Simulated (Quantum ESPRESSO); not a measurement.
## LaCrAsO: which magnetic order is lowest

A self-consistent run ends on one state, which hangs on the start. Several orders of LaCrAsO are started in Quantum ESPRESSO and their energies compared.

Method: PBE; plane waves with GBRV 1.5 PBE potentials, no spin-orbit coupling, in Quantum ESPRESSO 7.5.

### Step 1. Set-up

The structure is tetragonal, space group P4/nmm (No. 129). The conventional cell has a = 4.041 Å, b = 4.041 Å, c = 8.986 Å, α = 90.00°, β = 90.00°, γ = 90.00°. Nearest to La lie 4 O at 2.36 Å. Nearest to Cr lie 4 As at 2.49 Å. Nearest to As lie 4 Cr at 2.49 Å. Nearest to O lie 4 La at 2.36 Å. Farther neighbours and most contacts between anions are not listed.

The cell comes from the Crystallography Open Database.

### Step 2. Start 1: ferro ++

The signs are those of the starting moments on the seeded atoms, the atoms that are given a moment.

Contents of pw.in:

```
&CONTROL
  calculation = 'scf'
  prefix = 'pwscf'
  outdir = './tmp'
  pseudo_dir = './pseudo'
  disk_io = 'nowf'
/
&SYSTEM
  ibrav = 0
  celldm(1) = 8
  nat = 8
  ntyp = 4
  ecutwfc = 40
  ecutrho = 280
  nbnd = 51
  occupations = 'smearing'
  smearing = 'fd'
  degauss = 0.00734986
  nspin = 2
  starting_magnetization(1) = 0
  starting_magnetization(2) = 0.1786
  starting_magnetization(3) = 0
  starting_magnetization(4) = 0
/
&ELECTRONS
  conv_thr = 1.6d-08
  electron_maxstep = 150
  mixing_beta = 0.3
/
ATOMIC_SPECIES
La    138.9055 la_pbe_v1.uspp.F.UPF
Cr     51.9961 cr_pbe_v1.5.uspp.F.UPF
As     74.9216 as_pbe_v1.uspp.F.UPF
O      15.9990 o_pbe_v1.2.uspp.F.UPF
CELL_PARAMETERS alat
   0.9545951518547    0.0000000000000    0.0000000000000
   0.0000000000000    0.9545951518547    0.0000000000000
   0.0000000000000    0.0000000000000    2.1227057342156
ATOMIC_POSITIONS crystal
La      0.5000000000    0.0000000000    0.1365000000
La      0.0000000000    0.5000000000    0.8635000000
Cr      0.0000000000    0.0000000000    0.5000000000
Cr      0.5000000000    0.5000000000    0.5000000000
As      0.5000000000    0.0000000000    0.6625000000
As      0.0000000000    0.5000000000    0.3375000000
O       0.0000000000    0.0000000000    0.0000000000
O       0.5000000000    0.5000000000    0.0000000000
K_POINTS automatic
8 8 4 0 0 0
```

Command:

```bash
OMP_NUM_THREADS=1 mpirun -n 4 pw.x -nk 4 -in pw.in > pw.out
```

Log:

```text
Program PWSCF v.7.5 starts

     Message from routine setup:
     using ibrav=0 with symmetry is DISCOURAGED, use correct ibrav instead

     K-points division:     npool     =       4
     Subspace diagonalization in iterative solution of the eigenvalue problem:

     G-vector sticks info
     --------------------
     sticks:   dense  smooth     PW     G-vecs:    dense   smooth      PW
     Sum        1305     749    221                78387    33913    5601

     Using Slab Decomposition

     bravais-lattice index     =            0
     lattice parameter (alat)  =       8.0000  a.u.
     unit-cell volume          =     990.3717 (a.u.)^3
     number of atoms/cell      =            8
     number of atomic types    =            4
     number of electrons       =        72.00
     number of Kohn-Sham states=           51
     kinetic-energy cutoff     =      40.0000  Ry
     charge density cutoff     =     280.0000  Ry
     scf convergence threshold =      1.6E-08
     mixing beta               =       0.3000
     number of iterations used =            8  plain     mixing
     Exchange-correlation= SLA  PW   PBE  PBE
                           (   1   4   3   4   0   0   0)

     celldm(1)=   8.000000  celldm(2)=   0.000000  celldm(3)=   0.000000
     celldm(4)=   0.000000  celldm(5)=   0.000000  celldm(6)=   0.000000

     crystal axes: (cart. coord. in units of alat)
               a(1) = (   0.954595   0.000000   0.000000 )
               a(2) = (   0.000000   0.954595   0.000000 )
               a(3) = (   0.000000   0.000000   2.122706 )

     reciprocal axes: (cart. coord. in units 2 pi/alat)
               b(1) = (  1.047565  0.000000  0.000000 )
               b(2) = (  0.000000  1.047565  0.000000 )
               b(3) = (  0.000000  0.000000  0.471097 )

     PseudoPot. # 1 for La read from file:
     la_pbe_v1.uspp.F.UPF
     Pseudo is Ultrasoft + core correction, Zval = 11.0
     Generated by new atomic code, or converted to UPF format
     Using radial grid of  995 points,  8 beta functions with:
                l(1) =   0
                l(2) =   0
                l(3) =   1
                l(4) =   1
                l(5) =   2
                l(6) =   2
                l(7) =   3
                l(8) =   3
     Q(r) pseudized with  8 coefficients,  rinner =    1.700   1.700   1.700
                                                       1.700   1.700   1.700
                                                       1.700

     PseudoPot. # 2 for Cr read from file:
     cr_pbe_v1.5.uspp.F.UPF
     Pseudo is Ultrasoft + core correction, Zval = 14.0
     Generated by new atomic code, or converted to UPF format
     Using radial grid of  857 points,  6 beta functions with:
                l(1) =   0
                l(2) =   0
                l(3) =   1
                l(4) =   1
                l(5) =   2
                l(6) =   2
     Q(r) pseudized with  8 coefficients,  rinner =    0.950   0.950   0.950
                                                       0.950   0.950

     PseudoPot. # 3 for As read from file:
     as_pbe_v1.uspp.F.UPF
     Pseudo is Ultrasoft + core correction, Zval =  5.0
     Generated by new atomic code, or converted to UPF format
     Using radial grid of  875 points,  6 beta functions with:
                l(1) =   0
                l(2) =   0
                l(3) =   1
                l(4) =   1
                l(5) =   2
                l(6) =   2
     Q(r) pseudized with  8 coefficients,  rinner =    1.300   1.300   1.300
                                                       1.300   1.300

     PseudoPot. # 4 for O  read from file:
     o_pbe_v1.2.uspp.F.UPF
     Pseudo is Ultrasoft + core correction, Zval =  6.0
     Generated by new atomic code, or converted to UPF format
     Using radial grid of  737 points,  5 beta functions with:
                l(1) =   0
                l(2) =   0
                l(3) =   1
                l(4) =   1
                l(5) =   2
     Q(r) pseudized with  8 coefficients,  rinner =    0.900   0.900   0.900
                                                       0.900   0.900

     atomic species   valence    mass     pseudopotential
     La               11.00   138.90550     La( 1.00)
     Cr               14.00    51.99610     Cr( 1.00)
     As                5.00    74.92160     As( 1.00)
     O                 6.00    15.99900     O ( 1.00)

     Starting magnetic structure
     atomic species   magnetization
     La              0.000
     Cr              0.179
     As              0.000
     O               0.000

     16 Sym. Ops., with inversion, found ( 8 have fractional translation)

   Cartesian axes

     site n.     atom                  positions (alat units)
         1        La     tau(   1) = (   0.4772976   0.0000000   0.2897493  )
         2        La     tau(   2) = (   0.0000000   0.4772976   1.8329564  )
         3        Cr     tau(   3) = (   0.0000000   0.0000000   1.0613529  )
         4        Cr     tau(   4) = (   0.4772976   0.4772976   1.0613529  )
         5        As     tau(   5) = (   0.4772976   0.0000000   1.4062925  )
         6        As     tau(   6) = (   0.0000000   0.4772976   0.7164132  )
         7        O      tau(   7) = (   0.0000000   0.0000000   0.0000000  )
         8        O      tau(   8) = (   0.4772976   0.4772976   0.0000000  )

     number of k points=    45  Fermi-Dirac smearing, width (Ry)=  0.0073
                       cart. coord. in units 2pi/alat
        k(    1) = (   0.0000000   0.0000000   0.0000000), wk =   0.0039062
        k(    2) = (   0.0000000   0.0000000   0.1177742), wk =   0.0078125
        k(    3) = (   0.0000000   0.0000000  -0.2355484), wk =   0.0039062
        k(    4) = (   0.0000000   0.1309456   0.0000000), wk =   0.0156250
        k(    5) = (   0.0000000   0.1309456   0.1177742), wk =   0.0312500
        [... 40 further k-points ...]

     Dense  grid:    78387 G-vectors     FFT dimensions: (  48,  48,  96)

     Smooth grid:    33913 G-vectors     FFT dimensions: (  32,  32,  72)

     Check: negative core charge=   -0.000002
     Generating pointlists ...
     new r_m :   0.2303 (alat units)  1.8426 (a.u.) for type    1
     new r_m :   0.2429 (alat units)  1.9434 (a.u.) for type    2
     new r_m :   0.2429 (alat units)  1.9434 (a.u.) for type    3
     new r_m :   0.2303 (alat units)  1.8426 (a.u.) for type    4

     Initial potential from superposition of free atoms

     starting charge      69.9353, renormalised to      72.0000

     negative rho (up, down):  7.360E-02 7.308E-02
     Starting wfcs are   76 randomized atomic wfcs

     Self-consistent Calculation

     iteration #  1     ecut=    40.00 Ry     beta= 0.30
     Davidson diagonalization with overlap
     ethr =  1.00E-02,  avg # of iterations =  5.4

     negative rho (up, down):  7.085E-02 7.082E-02

     total energy              =    -667.94319543 Ry
     estimated scf accuracy    <      73.25412922 Ry

     total magnetization       =     1.92 Bohr mag/cell
     absolute magnetization    =     2.31 Bohr mag/cell

     iteration #  2     ecut=    40.00 Ry     beta= 0.30
     Davidson diagonalization with overlap
     ethr =  1.00E-02,  avg # of iterations =  7.7

     negative rho (up, down):  8.989E-04 9.404E-04

     total energy              =    -685.78507854 Ry
     estimated scf accuracy    <     413.01864644 Ry

     total magnetization       =     2.38 Bohr mag/cell
     absolute magnetization    =     2.42 Bohr mag/cell

     iteration #  3     ecut=    40.00 Ry     beta= 0.30
     Davidson diagonalization with overlap
     ethr =  1.00E-02,  avg # of iterations =  6.2

     negative rho (up, down):  7.868E-03 9.883E-03

     total energy              =    -702.09471273 Ry
     estimated scf accuracy    <      53.35701334 Ry

     total magnetization       =     0.29 Bohr mag/cell
     absolute magnetization    =     0.32 Bohr mag/cell

     [... further iterations left out ...]

     iteration # 21     ecut=    40.00 Ry     beta= 0.30
     Davidson diagonalization with overlap
     ethr =  1.15E-09,  avg # of iterations =  5.1

     negative rho (up, down):  4.851E-02 5.399E-02

     total energy              =    -702.01174838 Ry
     estimated scf accuracy    <       0.00000029 Ry

     total magnetization       =     4.71 Bohr mag/cell
     absolute magnetization    =     5.34 Bohr mag/cell

     iteration # 22     ecut=    40.00 Ry     beta= 0.30
     Davidson diagonalization with overlap
     ethr =  4.00E-10,  avg # of iterations =  4.6

     negative rho (up, down):  4.854E-02 5.401E-02

     total energy              =    -702.01174906 Ry
     estimated scf accuracy    <       0.00000041 Ry

     total magnetization       =     4.71 Bohr mag/cell
     absolute magnetization    =     5.35 Bohr mag/cell

     iteration # 23     ecut=    40.00 Ry     beta= 0.30
     Davidson diagonalization with overlap
     ethr =  4.00E-10,  avg # of iterations =  4.1

     negative rho (up, down):  4.853E-02 5.401E-02

     total energy              =    -702.01174920 Ry
     estimated scf accuracy    <       0.00000006 Ry

     total magnetization       =     4.71 Bohr mag/cell
     absolute magnetization    =     5.35 Bohr mag/cell

     iteration # 24     ecut=    40.00 Ry     beta= 0.30
     Davidson diagonalization with overlap
     ethr =  8.48E-11,  avg # of iterations =  3.9

     negative rho (up, down):  4.853E-02 5.401E-02

     Magnetic moment per site  (integrated on atomic sphere of radius R)
     atom   1 (R=0.230)  charge=  6.1733  magn= -0.0034
     atom   2 (R=0.230)  charge=  6.1733  magn= -0.0034
     atom   3 (R=0.243)  charge= 12.1271  magn=  2.2051
     atom   4 (R=0.243)  charge= 12.1271  magn=  2.2051
     atom   5 (R=0.243)  charge=  2.8690  magn= -0.0865
     atom   6 (R=0.243)  charge=  2.8690  magn= -0.0865
     atom   7 (R=0.230)  charge=  6.2797  magn=  0.0004
     atom   8 (R=0.230)  charge=  6.2797  magn=  0.0004

     End of self-consistent calculation

     [... lines left out ...]
     the Fermi energy is    11.7133 ev

!    total energy              =    -702.01174923 Ry
     estimated scf accuracy    <          1.8E-09 Ry
     smearing contrib. (-TS)   =      -0.00902637 Ry
     internal energy E=F+TS    =    -702.00272286 Ry

     The total energy is F=E-TS. E is the sum of the following terms:
     one-electron contribution =    -268.27880417 Ry
     hartree contribution      =     169.93293037 Ry
     xc contribution           =    -221.80589080 Ry
     ewald contribution        =    -381.85095826 Ry

     total magnetization       =     4.71 Bohr mag/cell
     absolute magnetization    =     5.35 Bohr mag/cell

     convergence has been achieved in  24 iterations

=------------------------------------------------------------------------------=
   JOB DONE.
=------------------------------------------------------------------------------=
```

Wall time 9.5 min (4 MPI ranks of Arm Neoverse N1, shared host); peak memory 1.6 GiB.

Spin moment in the atom's sphere by atom:

```csv
atom,spin moment in the atom's sphere (μB)
La1,0.00
La2,0.00
Cr3,2.21
Cr4,2.21
As5,-0.09
As6,-0.09
O7,0.00
O8,0.00
```

This step gave:

```
smearing term TS       : 0.1228 eV
magnetization          : 4.712 μB
absolute magnetization : 5.345 μB
final state            : ferromagnetic
```

### Step 3. Run 2 (antiferro q=(0,1/2,0) +−+−)

This order needs a doubled cell of 16 atoms. The wavevector q is in fractions of the reciprocal vectors of the crystal's primitive cell, as the cells of these inputs are built from it; moments change sign between cells as cos(2π q·R).

Contents of pw.in:

```
&CONTROL
  calculation = 'scf'
  prefix = 'pwscf'
  outdir = './tmp'
  pseudo_dir = './pseudo'
  disk_io = 'nowf'
/
&SYSTEM
  ibrav = 0
  celldm(1) = 8
  nat = 16
  ntyp = 5
  ecutwfc = 40
  ecutrho = 280
  nbnd = 92
  occupations = 'smearing'
  smearing = 'fd'
  degauss = 0.00734986
  nspin = 2
  starting_magnetization(1) = 0
  starting_magnetization(2) = 0.1786
  starting_magnetization(3) = -0.1786
  starting_magnetization(4) = 0
  starting_magnetization(5) = 0
/
&ELECTRONS
  conv_thr = 3.2d-08
  electron_maxstep = 150
  mixing_beta = 0.3
/
ATOMIC_SPECIES
La    138.9055 la_pbe_v1.uspp.F.UPF
Cr1    51.9961 cr_pbe_v1.5.uspp.F.UPF
Cr2    51.9961 cr_pbe_v1.5.uspp.F.UPF
As     74.9216 as_pbe_v1.uspp.F.UPF
O      15.9990 o_pbe_v1.2.uspp.F.UPF
CELL_PARAMETERS alat
   0.9545951518547    0.0000000000000    0.0000000000000
   0.0000000000000    1.9091903037094    0.0000000000000
   0.0000000000000    0.0000000000000    2.1227057342156
ATOMIC_POSITIONS crystal
La      0.5000000000    0.0000000000    0.1365000000
La      0.5000000000    0.5000000000    0.1365000000
La      0.0000000000    0.2500000000    0.8635000000
La      0.0000000000    0.7500000000    0.8635000000
Cr1     0.0000000000    0.0000000000    0.5000000000
Cr2     0.0000000000    0.5000000000    0.5000000000
Cr1     0.5000000000    0.2500000000    0.5000000000
Cr2     0.5000000000    0.7500000000    0.5000000000
As      0.5000000000    0.0000000000    0.6625000000
As      0.5000000000    0.5000000000    0.6625000000
As      0.0000000000    0.2500000000    0.3375000000
As      0.0000000000    0.7500000000    0.3375000000
O       0.0000000000    0.0000000000    0.0000000000
O       0.0000000000    0.5000000000    0.0000000000
O       0.5000000000    0.2500000000    0.0000000000
O       0.5000000000    0.7500000000    0.0000000000
K_POINTS automatic
8 4 4 0 0 0
```

Log:

```text
     [... lines left out ...]
Program PWSCF v.7.5 starts
     [... lines left out ...]
     number of atoms/cell      =           16
     [... lines left out ...]
     number of electrons       =       144.00
     number of Kohn-Sham states=           92
     kinetic-energy cutoff     =      40.0000  Ry
     charge density cutoff     =     280.0000  Ry
     scf convergence threshold =      3.2E-08
     [... lines left out ...]
      4 Sym. Ops., with inversion, found ( 2 have fractional translation)
     [... lines left out ...]
     number of k points=    50  Fermi-Dirac smearing, width (Ry)=  0.0073
     [... lines left out ...]
     iteration # 21     ecut=    40.00 Ry     beta= 0.30
     [... lines left out ...]
[key lines of the parts left out:]
total energy              =   -1404.02053407 Ry
total magnetization       =     0.03 Bohr mag/cell
```

Wall time 48 min (4 MPI ranks); peak memory 3.3 GiB.

Residual by cycle:

cycle, log10 residual and a bar from the least value:
```
        1        3.3 ##############################
        3        3.2 #############################
        4        2.4 #########################
        6        1.9 ######################
        8        1.2 ###################
       10        0.3 #############
       11        0.4 ##############
       13       -0.7 ########
       15        0.0 ############
       17       -1.0 ######
       18       -2.0 #
       20       -2.1
```

The run was cut off at its time limit.

After 20 cycles the residual stands at 0.0075.

### Step 4. Run 3, typed as antiferro +−

Contents of pw.in:

```
&CONTROL
  calculation = 'scf'
  prefix = 'pwscf'
  outdir = './tmp'
  pseudo_dir = './pseudo'
  disk_io = 'nowf'
/
&SYSTEM
  ibrav = 0
  celldm(1) = 8
  nat = 8
  ntyp = 5
  ecutwfc = 40
  ecutrho = 280
  nbnd = 48
  occupations = 'smearing'
  smearing = 'fd'
  degauss = 0.00734986
  nspin = 2
  starting_magnetization(1) = 0
  starting_magnetization(2) = 0.1786
  starting_magnetization(3) = -0.1786
  starting_magnetization(4) = 0
  starting_magnetization(5) = 0
/
&ELECTRONS
  conv_thr = 1.6d-08
  electron_maxstep = 150
  mixing_beta = 0.3
/
ATOMIC_SPECIES
La    138.9055 la_pbe_v1.uspp.F.UPF
Cr1    51.9961 cr_pbe_v1.5.uspp.F.UPF
Cr2    51.9961 cr_pbe_v1.5.uspp.F.UPF
As     74.9216 as_pbe_v1.uspp.F.UPF
O      15.9990 o_pbe_v1.2.uspp.F.UPF
CELL_PARAMETERS alat
   0.9545951518547    0.0000000000000    0.0000000000000
   0.0000000000000    0.9545951518547    0.0000000000000
   0.0000000000000    0.0000000000000    2.1227057342156
ATOMIC_POSITIONS crystal
La      0.5000000000    0.0000000000    0.1365000000
La      0.0000000000    0.5000000000    0.8635000000
Cr1     0.0000000000    0.0000000000    0.5000000000
Cr2     0.5000000000    0.5000000000    0.5000000000
As      0.5000000000    0.0000000000    0.6625000000
As      0.0000000000    0.5000000000    0.3375000000
O       0.0000000000    0.0000000000    0.0000000000
O       0.5000000000    0.5000000000    0.0000000000
K_POINTS automatic
8 8 4 0 0 0
```

Log:

```text
     [... lines left out ...]
Program PWSCF v.7.5 starts
     [... lines left out ...]
     number of atoms/cell      =            8
     [... lines left out ...]
     number of electrons       =        72.00
     number of Kohn-Sham states=           48
     kinetic-energy cutoff     =      40.0000  Ry
     charge density cutoff     =     280.0000  Ry
     scf convergence threshold =      1.6E-08
     [... lines left out ...]
      8 Sym. Ops. (no inversion) found
     [... lines left out ...]
     number of k points=    45  Fermi-Dirac smearing, width (Ry)=  0.0073
     [... lines left out ...]
     iteration # 24     ecut=    40.00 Ry     beta= 0.30
     [... lines left out ...]
     Magnetic moment per site  (integrated on atomic sphere of radius R)
     atom   1 (R=0.230)  charge=  6.1728  magn= -0.0000
     atom   2 (R=0.230)  charge=  6.1728  magn= -0.0000
     atom   3 (R=0.243)  charge= 12.1141  magn=  2.4685
     atom   4 (R=0.243)  charge= 12.1143  magn= -2.4684
     atom   5 (R=0.243)  charge=  2.8770  magn=  0.0000
     atom   6 (R=0.243)  charge=  2.8770  magn=  0.0000
     atom   7 (R=0.230)  charge=  6.2790  magn= -0.0081
     atom   8 (R=0.230)  charge=  6.2794  magn=  0.0081
     [... lines left out ...]
     the Fermi energy is    11.4533 ev
!    total energy              =    -702.03107835 Ry
     estimated scf accuracy    <          9.4E-09 Ry
     smearing contrib. (-TS)   =      -0.00913949 Ry
     [... lines left out ...]
     total magnetization       =     0.00 Bohr mag/cell
     absolute magnetization    =     5.94 Bohr mag/cell
     convergence has been achieved in  24 iterations
```

Elapsed: 7.9 min, on 4 MPI ranks; peak memory 1.5 GiB; 32 min of CPU time.

Spin moment in the atom's sphere by atom:

```csv
atom,spin moment in the atom's sphere (μB)
La1,0.00
La2,0.00
Cr3,2.47
Cr4,-2.47
As5,0.00
As6,0.00
O7,-0.01
O8,0.01
```

This step gave:

```yaml
smearing_term_ts: 0.1243 eV
magnetization: 0 μB
absolute_magnetization: 5.942 μB
final_state: antiferromagnetic
```

[end of part 1 of 2]

[Logs and program files are shortened in this print: banners, set-up blocks, solver, clock and traceback lines can be left out without a mark of their own.]

[Logs are printed without paths, hosts, clocks, repeated set-up lines and the standing remarks that a program may print on its own settings, such as how far it seeks lower states.]

[Hosts, paths, dates, database ids (printed as entryN), source tags and the programs' standing remarks are cut or masked in the printed files.]

[Where a cell is said to come from a database of computed structures, the database is the Materials Project.]
